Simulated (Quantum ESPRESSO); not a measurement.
# FeAgO2: a ladder in the functional, part 2 of 3

How much do the magnetic results of FeAgO2 hang on the functional?

Quantum ESPRESSO 7.5; LDA with U = 4.5 eV on Fe d (ortho-atomic projectors); plane waves with GBRV 1.5 LDA potentials, no spin-orbit coupling (settings of the first rung).

So far, largest spin moment in the atom's sphere (μB): step 2 (rung 1, start ferro ++, LDA GBRV, Quantum ESPRESSO) 3.97; step 3 (rung 1, start antiferro +-, LDA GBRV, Quantum ESPRESSO) 3.96; step 4 (rung 2, start ferro ++, PBEsol GBRV, Quantum ESPRESSO) 4.00.

The database entry behind the starting cell has ideal inner coordinates that were not refined, so it need not match the best structure at ambient conditions.

### Step 5. Rung 2, start antiferro +-

Level of this step: PBEsol with U = 4.5 eV on Fe d (ortho-atomic projectors); plane waves with GBRV 1.5 PBEsol potentials, no spin-orbit coupling (Quantum ESPRESSO).

Input file pw.in:

```
&CONTROL
  calculation = 'scf'
  prefix = 'pwscf'
  outdir = './tmp'
  pseudo_dir = './pseudo'
  disk_io = 'nowf'
  tprnfor = .true.
  tstress = .true.
/
&SYSTEM
  ibrav = 0
  nat = 8
  ntyp = 4
  ecutwfc = 40
  ecutrho = 280
  nbnd = 60
  occupations = 'smearing'
  smearing = 'fd'
  degauss = 0.00734986
  nspin = 2
  starting_magnetization(1) = 0.25
  starting_magnetization(2) = -0.25
  starting_magnetization(3) = 0
  starting_magnetization(4) = 0
/
&ELECTRONS
  conv_thr = 1.6d-08
  electron_maxstep = 150
  mixing_beta = 0.3
/
ATOMIC_SPECIES
Fe1    55.8450 fe_pbesol_v1.5.uspp.F.UPF
Fe2    55.8450 fe_pbesol_v1.5.uspp.F.UPF
Ag    107.8682 ag_pbesol_v1.4.uspp.F.UPF
O      15.9990 o_pbesol_v1.2.uspp.F.UPF
CELL_PARAMETERS angstrom
   3.0390000000    0.0000000000    0.0000000000
  -1.5195000000    2.6318512021    0.0000000000
   0.0000000000    0.0000000000   12.3950000000
ATOMIC_POSITIONS crystal
Fe1     0.0000000000    0.0000000000    0.0000000000
Fe2     0.0000000000    0.0000000000    0.5000000000
Ag      0.3333333333    0.6666666667    0.2500000000
Ag      0.6666666667    0.3333333333    0.7500000000
O       0.3333333333    0.6666666667    0.0833000000
O       0.6666666667    0.3333333333    0.5833000000
O       0.3333333333    0.6666666667    0.4167000000
O       0.6666666667    0.3333333333    0.9167000000
K_POINTS automatic
8 8 2 0 0 0
HUBBARD {ortho-atomic}
U Fe1-3d 4.5000
U Fe2-3d 4.5000
```

On the command line:

```console
OMP_NUM_THREADS=1 mpirun -n 4 pw.x -nk 4 -in pw.in > pw.out
```

Output:

```text
     [... lines left out ...]
Program PWSCF v.7.5 starts
     [... lines left out ...]
     number of atoms/cell      =            8
     [... lines left out ...]
     number of electrons       =        94.00
     number of Kohn-Sham states=           60
     kinetic-energy cutoff     =      40.0000  Ry
     charge density cutoff     =     280.0000  Ry
     scf convergence threshold =      1.6E-08
     [... lines left out ...]
     12 Sym. Ops., with inversion, found
     [... lines left out ...]
     number of k points=    20  Fermi-Dirac smearing, width (Ry)=  0.0073
     [... lines left out ...]
     iteration # 23     ecut=    40.00 Ry     beta= 0.30
     [... lines left out ...]
     Magnetic moment per site  (integrated on atomic sphere of radius R)
     atom   1 (R=0.276)  charge= 13.0685  magn=  3.9923
     atom   2 (R=0.276)  charge= 13.0670  magn= -3.9918
     atom   3 (R=0.280)  charge= 15.3453  magn= -0.0000
     atom   4 (R=0.280)  charge= 15.3453  magn= -0.0000
     atom   5 (R=0.276)  charge=  5.5703  magn=  0.2689
     atom   6 (R=0.276)  charge=  5.5693  magn= -0.2689
     atom   7 (R=0.276)  charge=  5.5693  magn= -0.2689
     atom   8 (R=0.276)  charge=  5.5703  magn=  0.2689
     [... lines left out ...]
     Tr[ns(  1)] (up, down, total) =   4.97917  0.71087  5.69004
     [... lines left out ...]
     Tr[ns(  2)] (up, down, total) =   0.71090  4.97917  5.69007
     [... lines left out ...]
     the Fermi energy is    12.0879 ev
!    total energy              =   -1220.06745114 Ry
     estimated scf accuracy    <       0.00000001 Ry
     smearing contrib. (-TS)   =      -0.00003530 Ry
     [... lines left out ...]
     total magnetization       =    -0.00 Bohr mag/cell
     absolute magnetization    =     9.84 Bohr mag/cell
     convergence has been achieved in  23 iterations
     [... lines left out ...]
     Total force =     0.001560     Total SCF correction =     0.000366
     [... lines left out ...]
          total   stress  (Ry/bohr**3)                   (kbar)     P=       -3.89
     [... lines left out ...]
```

It took 1.7 min on 4 MPI ranks of Arm Neoverse V1, shared host; peak memory 0.74 GiB; 6.9 min of CPU time.

This step gave:

| Quantity | Value |
| --- | --- |
| magnetization | 0 μB |
| final state | antiferromagnetic |
| largest moment | 3.992 μB |

### Step 6. Rung 3, start ferro ++

Input file pw.in:

```
&CONTROL
  calculation = 'scf'
  prefix = 'pwscf'
  outdir = './tmp'
  pseudo_dir = './pseudo'
  disk_io = 'nowf'
  tprnfor = .true.
  tstress = .true.
/
&SYSTEM
  ibrav = 0
  nat = 8
  ntyp = 3
  ecutwfc = 40
  ecutrho = 280
  nbnd = 64
  occupations = 'smearing'
  smearing = 'fd'
  degauss = 0.00734986
  nspin = 2
  starting_magnetization(1) = 0.25
  starting_magnetization(2) = 0
  starting_magnetization(3) = 0
/
&ELECTRONS
  conv_thr = 1.6d-08
  electron_maxstep = 150
  mixing_beta = 0.3
/
ATOMIC_SPECIES
Fe     55.8450 fe_pbe_v1.5.uspp.F.UPF
Ag    107.8682 ag_pbe_v1.4.uspp.F.UPF
O      15.9990 o_pbe_v1.2.uspp.F.UPF
CELL_PARAMETERS angstrom
   3.0390000000    0.0000000000    0.0000000000
  -1.5195000000    2.6318512021    0.0000000000
   0.0000000000    0.0000000000   12.3950000000
ATOMIC_POSITIONS crystal
Fe      0.0000000000    0.0000000000    0.0000000000
Fe      0.0000000000    0.0000000000    0.5000000000
Ag      0.3333333333    0.6666666667    0.2500000000
Ag      0.6666666667    0.3333333333    0.7500000000
O       0.3333333333    0.6666666667    0.0833000000
O       0.6666666667    0.3333333333    0.5833000000
O       0.3333333333    0.6666666667    0.4167000000
O       0.6666666667    0.3333333333    0.9167000000
K_POINTS automatic
8 8 2 0 0 0
HUBBARD {ortho-atomic}
U Fe-3d 4.5000
```

Output:

```text
     [... lines left out ...]
Program PWSCF v.7.5 starts
     [... lines left out ...]
     number of atoms/cell      =            8
     [... lines left out ...]
     number of electrons       =        94.00
     number of Kohn-Sham states=           64
     kinetic-energy cutoff     =      40.0000  Ry
     charge density cutoff     =     280.0000  Ry
     scf convergence threshold =      1.6E-08
     [... lines left out ...]
     24 Sym. Ops., with inversion, found (12 have fractional translation)
     [... lines left out ...]
     number of k points=    20  Fermi-Dirac smearing, width (Ry)=  0.0073
     [... lines left out ...]
     iteration # 20     ecut=    40.00 Ry     beta= 0.30
     [... lines left out ...]
     Magnetic moment per site  (integrated on atomic sphere of radius R)
     atom   1 (R=0.276)  charge= 13.0722  magn=  4.0008
     atom   2 (R=0.276)  charge= 13.0722  magn=  4.0008
     atom   3 (R=0.280)  charge= 15.3664  magn=  0.0361
     atom   4 (R=0.280)  charge= 15.3664  magn=  0.0361
     atom   5 (R=0.276)  charge=  5.5952  magn=  0.2790
     atom   6 (R=0.276)  charge=  5.5952  magn=  0.2790
     atom   7 (R=0.276)  charge=  5.5952  magn=  0.2790
     atom   8 (R=0.276)  charge=  5.5952  magn=  0.2790
     [... lines left out ...]
     Tr[ns(  1)] (up, down, total) =   4.98119  0.70676  5.68794
     [... lines left out ...]
     Tr[ns(  2)] (up, down, total) =   4.98119  0.70676  5.68794
     [... lines left out ...]
     the Fermi energy is    12.2880 ev
!    total energy              =   -1220.80014617 Ry
     estimated scf accuracy    <          8.1E-09 Ry
     smearing contrib. (-TS)   =      -0.00004988 Ry
     [... lines left out ...]
     total magnetization       =    10.00 Bohr mag/cell
     absolute magnetization    =    10.00 Bohr mag/cell
     convergence has been achieved in  20 iterations
     [... lines left out ...]
     Total force =     0.003137     Total SCF correction =     0.000175
     [... lines left out ...]
          total   stress  (Ry/bohr**3)                   (kbar)     P=       66.32
     [... lines left out ...]
```

Elapsed: 94 s, on 4 MPI ranks; peak memory 0.72 GiB; 6.3 min of CPU time.

Read from the output:

```yaml
magnetization: 9.999 μB
final_state: ferromagnetic
largest_moment: 4.001 μB
```

### Step 7. Rung 3, start antiferro +-

Edit pw.in of step 6 so:

```diff
@@ -12,6 +12,6 @@
   nat = 8
-  ntyp = 3
+  ntyp = 4
   ecutwfc = 40
   ecutrho = 280
-  nbnd = 64
+  nbnd = 60
   occupations = 'smearing'
@@ -21,4 +21,5 @@
   starting_magnetization(1) = 0.25
-  starting_magnetization(2) = 0
+  starting_magnetization(2) = -0.25
   starting_magnetization(3) = 0
+  starting_magnetization(4) = 0
 /
@@ -30,3 +31,4 @@
 ATOMIC_SPECIES
-Fe     55.8450 fe_pbe_v1.5.uspp.F.UPF
+Fe1    55.8450 fe_pbe_v1.5.uspp.F.UPF
+Fe2    55.8450 fe_pbe_v1.5.uspp.F.UPF
 Ag    107.8682 ag_pbe_v1.4.uspp.F.UPF
@@ -38,4 +40,4 @@
 ATOMIC_POSITIONS crystal
-Fe      0.0000000000    0.0000000000    0.0000000000
-Fe      0.0000000000    0.0000000000    0.5000000000
+Fe1     0.0000000000    0.0000000000    0.0000000000
+Fe2     0.0000000000    0.0000000000    0.5000000000
 Ag      0.3333333333    0.6666666667    0.2500000000
@@ -49,2 +51,3 @@
 HUBBARD {ortho-atomic}
-U Fe-3d 4.5000
+U Fe1-3d 4.5000
+U Fe2-3d 4.5000
```

Output:

```text
     [... lines left out ...]
Program PWSCF v.7.5 starts
     [... lines left out ...]
     number of atoms/cell      =            8
     [... lines left out ...]
     number of electrons       =        94.00
     number of Kohn-Sham states=           60
     kinetic-energy cutoff     =      40.0000  Ry
     charge density cutoff     =     280.0000  Ry
     scf convergence threshold =      1.6E-08
     [... lines left out ...]
     12 Sym. Ops., with inversion, found
     [... lines left out ...]
     number of k points=    20  Fermi-Dirac smearing, width (Ry)=  0.0073
     [... lines left out ...]
     iteration # 24     ecut=    40.00 Ry     beta= 0.30
     [... lines left out ...]
     Magnetic moment per site  (integrated on atomic sphere of radius R)
     atom   1 (R=0.276)  charge= 13.0735  magn=  3.9976
     atom   2 (R=0.276)  charge= 13.0720  magn= -3.9972
     atom   3 (R=0.280)  charge= 15.3662  magn= -0.0000
     atom   4 (R=0.280)  charge= 15.3662  magn= -0.0000
     atom   5 (R=0.276)  charge=  5.5947  magn=  0.2703
     atom   6 (R=0.276)  charge=  5.5938  magn= -0.2703
     atom   7 (R=0.276)  charge=  5.5938  magn= -0.2703
     atom   8 (R=0.276)  charge=  5.5947  magn=  0.2703
     [... lines left out ...]
     Tr[ns(  1)] (up, down, total) =   4.98035  0.70926  5.68961
     [... lines left out ...]
     Tr[ns(  2)] (up, down, total) =   0.70924  4.98036  5.68960
     [... lines left out ...]
     the Fermi energy is    12.2642 ev
!    total energy              =   -1220.80125428 Ry
     estimated scf accuracy    <          2.9E-09 Ry
     smearing contrib. (-TS)   =      -0.00002786 Ry
     [... lines left out ...]
     total magnetization       =     0.00 Bohr mag/cell
     absolute magnetization    =     9.85 Bohr mag/cell
     convergence has been achieved in  24 iterations
     [... lines left out ...]
     Total force =     0.002340     Total SCF correction =     0.000145
     [... lines left out ...]
          total   stress  (Ry/bohr**3)                   (kbar)     P=       64.92
     [... lines left out ...]
```

It took 1.8 min on 4 MPI ranks; peak memory 0.75 GiB; 7.1 min of CPU time.

This step gave:

```yaml
magnetization: 0 μB
final_state: antiferromagnetic
largest_moment: 3.998 μB
```

### Step 8. Rung 4, start ferro ++

Edit pw.in of step 7 so:

```diff
@@ -12,6 +12,7 @@
   nat = 8
-  ntyp = 4
+  ntyp = 3
   ecutwfc = 40
   ecutrho = 280
-  nbnd = 60
+  nbnd = 64
+  input_dft = 'wc'
   occupations = 'smearing'
@@ -21,5 +22,4 @@
   starting_magnetization(1) = 0.25
-  starting_magnetization(2) = -0.25
+  starting_magnetization(2) = 0
   starting_magnetization(3) = 0
-  starting_magnetization(4) = 0
 /
@@ -31,4 +31,3 @@
 ATOMIC_SPECIES
-Fe1    55.8450 fe_pbe_v1.5.uspp.F.UPF
-Fe2    55.8450 fe_pbe_v1.5.uspp.F.UPF
+Fe     55.8450 fe_pbe_v1.5.uspp.F.UPF
 Ag    107.8682 ag_pbe_v1.4.uspp.F.UPF
@@ -40,4 +39,4 @@
 ATOMIC_POSITIONS crystal
-Fe1     0.0000000000    0.0000000000    0.0000000000
-Fe2     0.0000000000    0.0000000000    0.5000000000
+Fe      0.0000000000    0.0000000000    0.0000000000
+Fe      0.0000000000    0.0000000000    0.5000000000
 Ag      0.3333333333    0.6666666667    0.2500000000
@@ -51,3 +50,2 @@
 HUBBARD {ortho-atomic}
-U Fe1-3d 4.5000
-U Fe2-3d 4.5000
+U Fe-3d 4.5000
```

Output:

```text
     [... lines left out ...]
Program PWSCF v.7.5 starts
     [... lines left out ...]
     number of atoms/cell      =            8
     [... lines left out ...]
     number of electrons       =        94.00
     number of Kohn-Sham states=           64
     kinetic-energy cutoff     =      40.0000  Ry
     charge density cutoff     =     280.0000  Ry
     scf convergence threshold =      1.6E-08
     [... lines left out ...]
     24 Sym. Ops., with inversion, found (12 have fractional translation)
     [... lines left out ...]
     number of k points=    20  Fermi-Dirac smearing, width (Ry)=  0.0073
     [... lines left out ...]
     iteration # 20     ecut=    40.00 Ry     beta= 0.30
     [... lines left out ...]
     Magnetic moment per site  (integrated on atomic sphere of radius R)
     atom   1 (R=0.276)  charge= 13.0660  magn=  3.9951
     atom   2 (R=0.276)  charge= 13.0660  magn=  3.9951
     atom   3 (R=0.280)  charge= 15.3409  magn=  0.0376
     atom   4 (R=0.280)  charge= 15.3409  magn=  0.0376
     atom   5 (R=0.276)  charge=  5.5713  magn=  0.2763
     atom   6 (R=0.276)  charge=  5.5713  magn=  0.2763
     atom   7 (R=0.276)  charge=  5.5713  magn=  0.2763
     atom   8 (R=0.276)  charge=  5.5713  magn=  0.2763
     [... lines left out ...]
     Tr[ns(  1)] (up, down, total) =   4.97953  0.70697  5.68650
     [... lines left out ...]
     Tr[ns(  2)] (up, down, total) =   4.97953  0.70697  5.68650
     [... lines left out ...]
     the Fermi energy is    12.1099 ev
!    total energy              =   -1220.06630316 Ry
     estimated scf accuracy    <          1.6E-09 Ry
     smearing contrib. (-TS)   =      -0.00006026 Ry
     [... lines left out ...]
     total magnetization       =    10.00 Bohr mag/cell
     absolute magnetization    =    10.00 Bohr mag/cell
     convergence has been achieved in  20 iterations
     [... lines left out ...]
     Total force =     0.002593     Total SCF correction =     0.000066
     [... lines left out ...]
          total   stress  (Ry/bohr**3)                   (kbar)     P=        3.38
     [... lines left out ...]
```

Run time: 95 s. Hardware: 4 MPI ranks; peak memory 0.72 GiB.

Read from the output:

| Property | Result |
| --- | --- |
| magnetization | 9.999 μB |
| final state | ferromagnetic |
| largest moment | 3.995 μB |

### Step 9. Rung 4, start antiferro +-

Edit pw.in of step 8 so:

```diff
@@ -12,6 +12,6 @@
   nat = 8
-  ntyp = 3
+  ntyp = 4
   ecutwfc = 40
   ecutrho = 280
-  nbnd = 64
+  nbnd = 60
   input_dft = 'wc'
@@ -22,4 +22,5 @@
   starting_magnetization(1) = 0.25
-  starting_magnetization(2) = 0
+  starting_magnetization(2) = -0.25
   starting_magnetization(3) = 0
+  starting_magnetization(4) = 0
 /
@@ -31,3 +32,4 @@
 ATOMIC_SPECIES
-Fe     55.8450 fe_pbe_v1.5.uspp.F.UPF
+Fe1    55.8450 fe_pbe_v1.5.uspp.F.UPF
+Fe2    55.8450 fe_pbe_v1.5.uspp.F.UPF
 Ag    107.8682 ag_pbe_v1.4.uspp.F.UPF
@@ -39,4 +41,4 @@
 ATOMIC_POSITIONS crystal
-Fe      0.0000000000    0.0000000000    0.0000000000
-Fe      0.0000000000    0.0000000000    0.5000000000
+Fe1     0.0000000000    0.0000000000    0.0000000000
+Fe2     0.0000000000    0.0000000000    0.5000000000
 Ag      0.3333333333    0.6666666667    0.2500000000
@@ -50,2 +52,3 @@
 HUBBARD {ortho-atomic}
-U Fe-3d 4.5000
+U Fe1-3d 4.5000
+U Fe2-3d 4.5000
```

Output:

```text
     [... lines left out ...]
Program PWSCF v.7.5 starts
     [... lines left out ...]
     number of atoms/cell      =            8
     [... lines left out ...]
     number of electrons       =        94.00
     number of Kohn-Sham states=           60
     kinetic-energy cutoff     =      40.0000  Ry
     charge density cutoff     =     280.0000  Ry
     scf convergence threshold =      1.6E-08
     [... lines left out ...]
     12 Sym. Ops., with inversion, found
     [... lines left out ...]
     number of k points=    20  Fermi-Dirac smearing, width (Ry)=  0.0073
     [... lines left out ...]
     iteration # 23     ecut=    40.00 Ry     beta= 0.30
     [... lines left out ...]
     Magnetic moment per site  (integrated on atomic sphere of radius R)
     atom   1 (R=0.276)  charge= 13.0674  magn=  3.9917
     atom   2 (R=0.276)  charge= 13.0659  magn= -3.9913
     atom   3 (R=0.280)  charge= 15.3408  magn= -0.0000
     atom   4 (R=0.280)  charge= 15.3408  magn= -0.0000
     atom   5 (R=0.276)  charge=  5.5708  magn=  0.2672
     atom   6 (R=0.276)  charge=  5.5698  magn= -0.2672
     atom   7 (R=0.276)  charge=  5.5698  magn= -0.2672
     atom   8 (R=0.276)  charge=  5.5708  magn=  0.2672
     [... lines left out ...]
     Tr[ns(  1)] (up, down, total) =   4.97863  0.70966  5.68829
     [... lines left out ...]
     Tr[ns(  2)] (up, down, total) =   0.70963  4.97863  5.68827
     [... lines left out ...]
     the Fermi energy is    12.0898 ev
!    total energy              =   -1220.06747680 Ry
     estimated scf accuracy    <          9.4E-09 Ry
     smearing contrib. (-TS)   =      -0.00003302 Ry
     [... lines left out ...]
     total magnetization       =     0.00 Bohr mag/cell
     absolute magnetization    =     9.84 Bohr mag/cell
     convergence has been achieved in  23 iterations
     [... lines left out ...]
     Total force =     0.001773     Total SCF correction =     0.000247
     [... lines left out ...]
          total   stress  (Ry/bohr**3)                   (kbar)     P=        2.23
     [... lines left out ...]
```

The job ended after 1.7 min (4 MPI ranks; peak memory 0.74 GiB).

This step gave:

```yaml
magnetization: 0 μB
final_state: antiferromagnetic
largest_moment: 3.992 μB
```

### Step 10. Rung 5, start ferro ++

Edit pw.in of step 9 so:

```diff
@@ -12,7 +12,7 @@
   nat = 8
-  ntyp = 4
+  ntyp = 3
   ecutwfc = 40
   ecutrho = 280
-  nbnd = 60
-  input_dft = 'wc'
+  nbnd = 64
+  input_dft = 'revpbe'
   occupations = 'smearing'
@@ -22,5 +22,4 @@
   starting_magnetization(1) = 0.25
-  starting_magnetization(2) = -0.25
+  starting_magnetization(2) = 0
   starting_magnetization(3) = 0
-  starting_magnetization(4) = 0
 /
@@ -32,4 +31,3 @@
 ATOMIC_SPECIES
-Fe1    55.8450 fe_pbe_v1.5.uspp.F.UPF
-Fe2    55.8450 fe_pbe_v1.5.uspp.F.UPF
+Fe     55.8450 fe_pbe_v1.5.uspp.F.UPF
 Ag    107.8682 ag_pbe_v1.4.uspp.F.UPF
@@ -41,4 +39,4 @@
 ATOMIC_POSITIONS crystal
-Fe1     0.0000000000    0.0000000000    0.0000000000
-Fe2     0.0000000000    0.0000000000    0.5000000000
+Fe      0.0000000000    0.0000000000    0.0000000000
+Fe      0.0000000000    0.0000000000    0.5000000000
 Ag      0.3333333333    0.6666666667    0.2500000000
@@ -52,3 +50,2 @@
 HUBBARD {ortho-atomic}
-U Fe1-3d 4.5000
-U Fe2-3d 4.5000
+U Fe-3d 4.5000
```

Output:

```text
     [... lines left out ...]
Program PWSCF v.7.5 starts
     [... lines left out ...]
     number of atoms/cell      =            8
     [... lines left out ...]
     number of electrons       =        94.00
     number of Kohn-Sham states=           64
     kinetic-energy cutoff     =      40.0000  Ry
     charge density cutoff     =     280.0000  Ry
     scf convergence threshold =      1.6E-08
     [... lines left out ...]
     24 Sym. Ops., with inversion, found (12 have fractional translation)
     [... lines left out ...]
     number of k points=    20  Fermi-Dirac smearing, width (Ry)=  0.0073
     [... lines left out ...]
     iteration # 20     ecut=    40.00 Ry     beta= 0.30
     [... lines left out ...]
     Magnetic moment per site  (integrated on atomic sphere of radius R)
     atom   1 (R=0.276)  charge= 13.0729  magn=  4.0077
     atom   2 (R=0.276)  charge= 13.0729  magn=  4.0077
     atom   3 (R=0.280)  charge= 15.3801  magn=  0.0345
     atom   4 (R=0.280)  charge= 15.3801  magn=  0.0345
     atom   5 (R=0.276)  charge=  5.6085  magn=  0.2768
     atom   6 (R=0.276)  charge=  5.6085  magn=  0.2768
     atom   7 (R=0.276)  charge=  5.6085  magn=  0.2768
     atom   8 (R=0.276)  charge=  5.6085  magn=  0.2768
     [... lines left out ...]
     Tr[ns(  1)] (up, down, total) =   4.98208  0.70290  5.68498
     [... lines left out ...]
     Tr[ns(  2)] (up, down, total) =   4.98208  0.70290  5.68498
     [... lines left out ...]
     the Fermi energy is    12.4064 ev
!    total energy              =   -1221.06127067 Ry
     estimated scf accuracy    <          4.5E-09 Ry
     smearing contrib. (-TS)   =      -0.00004046 Ry
     [... lines left out ...]
     total magnetization       =    10.00 Bohr mag/cell
     absolute magnetization    =    10.01 Bohr mag/cell
     convergence has been achieved in  20 iterations
     [... lines left out ...]
     Total force =     0.002451     Total SCF correction =     0.000134
     [... lines left out ...]
          total   stress  (Ry/bohr**3)                   (kbar)     P=       98.12
     [... lines left out ...]
```

The job ended after 95 s (4 MPI ranks; peak memory 0.72 GiB; 6.3 min of CPU time).

Numbers from this step:

* magnetization: 9.999 μB
* final state: ferromagnetic
* largest moment: 4.008 μB

(Continued in part 3 of 3.)

[Logs and program files are shortened in this print: banners, set-up blocks, solver, clock and traceback lines can be left out without a mark of their own.]

[Logs are printed without paths, hosts, clocks, repeated set-up lines and the standing remarks that a program may print on its own settings, such as how far it seeks lower states.]

[Hosts, paths, dates, database ids (printed as entryN), source tags and the programs' standing remarks are cut or masked in the printed files.]

[Where a cell is said to come from a database of computed structures, the database is the Materials Project.]
